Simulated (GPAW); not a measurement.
# Cost against accuracy in the optics of SiC (Moissanite), part 2 of 2

How far do the settings move the optical read-outs of SiC (Moissanite)?

GPAW 26.7.0; DFT, LDA, plane-wave PAW (GPAW data sets), scalar-relativistic, RPA, optical limit.

So far, electronic dielectric constant ε∞, mean over x, y and z (by symmetry where fewer were run): step 4 (dielectric function, RPA) 6.91.

### Step 8. Scissors of 1.6 eV

Input file df.py:

```python
from gpaw.response.df import DielectricFunction

df = DielectricFunction('full.gpw', frequencies={'type': 'nonlinear', 'domega0': 0.03, 'omega2': 8},
                        ecut=50,
                        eta=0.15,
                        nbands=40,
                        eshift=1.6,
                        txt='df.txt')
for direction in ['x', 'z']:
    df.get_dielectric_function(xc='RPA', direction=direction, filename=f'df_{direction}.csv')
```

On the command line:

```console
> OMP_NUM_THREADS=1 python df.py
```

Numbers of over 12 decimals in the logs are rounded to 6 here.

The program printed:

```text
Using integrator: PointIntegrator
NonLinearFrequencyDescriptor(from 0.000 to 54.791 eV, 477 points)
Nonperiodic BCs:  [False False False]
Using integrator: PointIntegrator
NonLinearFrequencyDescriptor(from 0.000 to 54.791 eV, 477 points)
Nonperiodic BCs:  [False False False]

Calculating chi0 body with:
    Ground state adapter containing:
    Number of spins: 1
    Number of kpoints: 864
    Number of irreducible kpoints: 100
    Number of completely occupied states: 8
    Number of partially occupied states: 8

    Linear response parametrization:
    q_c: [0.0, 0.0, 0.0]
[...]
Calculating chi0 optical extensions with:
    Ground state adapter containing:
    Number of spins: 1
    Number of kpoints: 864
    Number of irreducible kpoints: 100
    Number of completely occupied states: 8
    Number of partially occupied states: 8

    Linear response parametrization:
    Number of frequency points: 477
    Planewave cutoff: 50.0
    Number of bands: 40
    Number of planewaves: 35
    Broadening (eta): 0.15
Integrating chi0 head and wings.

Symmetries of q_c:
    Direct symmetries (Uq -> q): 6
    Indirect symmetries (TUq -> q): 6
In total 12 allowed symmetries.

100 groups of equivalent kpoints. 88.425926% reduction.

Integral kind: spectral function wings
```

Wall time 8.3 s (1 thread of Arm Neoverse V2, shared host); peak memory 0.23 GiB.

Read-outs, printed or worked out from the files:

| Property | Result |
| --- | --- |
| electronic dielectric constant ε∞, mean over x, y and z (by symmetry where fewer were run) | 5.888 |
| main peak of Im epsilon, first axis | 7.782 eV |

The runs together, line E ∥ x. The Im ε, E ∥ x by photon energy; read off at these points:

```csv
photon energy (eV),base run,scissors of 1.6 eV
0.00,0,0
0.50,0.0161,0.00862
1.00,0.0333,0.0176
1.50,0.0530,0.0274
2.00,0.0771,0.0384
2.50,0.108,0.0514
3.00,0.153,0.0674
3.50,0.223,0.0878
4.00,0.351,0.115
4.50,0.723,0.155
5.00,2.56,0.217
5.50,5.11,0.327
6.00,14.6,0.612
6.18,16.2,0.865
6.50,13.7,2.11
7.00,14.8,4.30
7.21,15.4,6.59
7.50,12.3,13.3
7.79,10.8,16.2
8.00,11.2,14.1
8.50,9.91,14.6
9.00,9.45,13.5
9.50,6.06,11.2
10.00,5.66,10.1
10.50,5.10,9.26
11.00,4.22,6.46
11.50,3.41,6.07
12.00,2.98,4.97
12.50,2.17,4.54
13.00,2.15,3.51
13.50,1.96,3.03
```

ε∞ goes from 6.91 to 5.89 and the main peak goes from 6.18 to 7.78 eV, at about the same cost with the bands' step included (this step alone took 8.3 s, against 8.3 s).

### Step 9. Scissors of 2 eV

df.py: that of step 8 with these lines changed.

```diff
@@ -6,3 +6,3 @@
                         nbands=40,
-                        eshift=1.6,
+                        eshift=2.0,
                         txt='df.txt')
```

On the command line:

```console
> OMP_NUM_THREADS=1 python df.py
```

The program printed:

```text
Using integrator: PointIntegrator
NonLinearFrequencyDescriptor(from 0.000 to 54.791 eV, 477 points)
Nonperiodic BCs:  [False False False]
Using integrator: PointIntegrator
NonLinearFrequencyDescriptor(from 0.000 to 54.791 eV, 477 points)
Nonperiodic BCs:  [False False False]

Calculating chi0 body with:
    Ground state adapter containing:
    Number of spins: 1
    Number of kpoints: 864
    Number of irreducible kpoints: 100
    Number of completely occupied states: 8
    Number of partially occupied states: 8

    Linear response parametrization:
    q_c: [0.0, 0.0, 0.0]
[...]
Calculating chi0 optical extensions with:
    Ground state adapter containing:
    Number of spins: 1
    Number of kpoints: 864
    Number of irreducible kpoints: 100
    Number of completely occupied states: 8
    Number of partially occupied states: 8

    Linear response parametrization:
    Number of frequency points: 477
    Planewave cutoff: 50.0
    Number of bands: 40
    Number of planewaves: 35
    Broadening (eta): 0.15
Integrating chi0 head and wings.

Symmetries of q_c:
    Direct symmetries (Uq -> q): 6
    Indirect symmetries (TUq -> q): 6
In total 12 allowed symmetries.

100 groups of equivalent kpoints. 88.425926% reduction.

Integral kind: spectral function wings
```

It took 8.3 s on 1 thread; peak memory 0.23 GiB.

Read-outs, printed or worked out from the files:

| Quantity | Value |
| --- | --- |
| electronic dielectric constant ε∞, mean over x, y and z (by symmetry where fewer were run) | 5.688 |
| main peak of Im epsilon, first axis | 8.182 eV |

The runs together, line E ∥ x. Table of Im ε, E ∥ x by photon energy; read off at these points:

| photon energy (eV) | base run | scissors of 2 eV |
| --- | --- | --- |
| 0.00 | 0 | 0 |
| 0.50 | 0.0161 | 0.00753 |
| 1.00 | 0.0333 | 0.0153 |
| 1.50 | 0.0530 | 0.0238 |
| 2.00 | 0.0771 | 0.0332 |
| 2.50 | 0.108 | 0.0441 |
| 3.00 | 0.153 | 0.0572 |
| 3.50 | 0.223 | 0.0736 |
| 4.00 | 0.351 | 0.0949 |
| 4.50 | 0.723 | 0.124 |
| 5.00 | 2.56 | 0.167 |
| 5.50 | 5.11 | 0.235 |
| 6.00 | 14.6 | 0.363 |
| 6.18 | 16.2 | 0.445 |
| 6.50 | 13.7 | 0.733 |
| 7.00 | 14.8 | 2.56 |
| 7.21 | 15.4 | 3.12 |
| 7.50 | 12.3 | 5.13 |
| 8.00 | 11.2 | 14.6 |
| 8.21 | 10.7 | 16.1 |
| 8.50 | 9.91 | 13.8 |
| 9.00 | 9.45 | 14.8 |
| 9.50 | 6.06 | 12.3 |
| 10.00 | 5.66 | 11.2 |
| 10.50 | 5.10 | 9.95 |
| 11.00 | 4.22 | 9.48 |
| 11.50 | 3.41 | 6.11 |
| 12.00 | 2.98 | 5.70 |
| 12.50 | 2.17 | 5.14 |
| 13.00 | 2.15 | 4.26 |
| 13.50 | 1.96 | 3.45 |

ε∞ goes from 6.91 to 5.69 and the main peak goes from 6.18 to 8.18 eV, at about the same cost with the bands' step included (this step alone took 8.3 s, against 8.3 s).

### Step 10. The ladder

Times include the step that made the bands; memory is that of the last step alone.

Times are for 1 thread of Arm Neoverse V2, shared host. Results by setting:

| no. | run | electronic dielectric constant ε∞, mean over x, y and z (by symmetry where fewer were run) | main peak of Im epsilon, first axis (eV) | time | memory (GiB) |
| --- | --- | --- | --- | --- | --- |
| 1 | dielectric function, RPA | 6.912 | 6.182 | 88 s | 0.23 |
| 2 | scissors of 0.4 eV | 6.616 | 6.581 | 88 s | 0.23 |
| 3 | scissors of 0.8 eV | 6.349 | 6.983 | 88 s | 0.23 |
| 4 | scissors of 1.2 eV | 6.107 | 7.382 | 88 s | 0.23 |
| 5 | scissors of 1.6 eV | 5.888 | 7.782 | 88 s | 0.23 |
| 6 | scissors of 2 eV | 5.688 | 8.182 | 88 s | 0.23 |

### Step 11. Results

```json
{"electronic dielectric constant ε∞, mean over x, y and z (by symmetry where fewer were run) (RPA)": "6.91", "main peak of Im epsilon, first axis": "6.18 eV"}
```

**Reading.** ε∞ moves most in “scissors of 2 eV” (-18 %), “scissors of 1.6 eV” (-15 %) and “scissors of 1.2 eV” (-12 %). On the mesh the gap is 2.21 eV and the least direct gap 3.98 eV, so on this mesh the band edges lie at different points. Across the runs of step 10 the electronic dielectric constant ε∞, mean over x, y and z (by symmetry where fewer were run) runs from 5.69 (scissors of 2 eV) to 6.91 (dielectric function, RPA). Excitons and phonon-assisted transitions are missing; LDA gaps are as a rule too small, which pulls the onset down and ε∞ up. The sum runs over mesh points, so small or evenly spaced maxima can still be ripples of the mesh.

[Machine, clock and banner lines and Python warnings are left out of the logs.]

[Logs are printed without paths, hosts, clocks, repeated set-up lines and the standing remarks that a program may print on its own settings, such as how far it seeks lower states.]

[Hosts, paths, dates, database ids (printed as entryN), source tags and the programs' standing remarks are cut or masked in the printed files.]
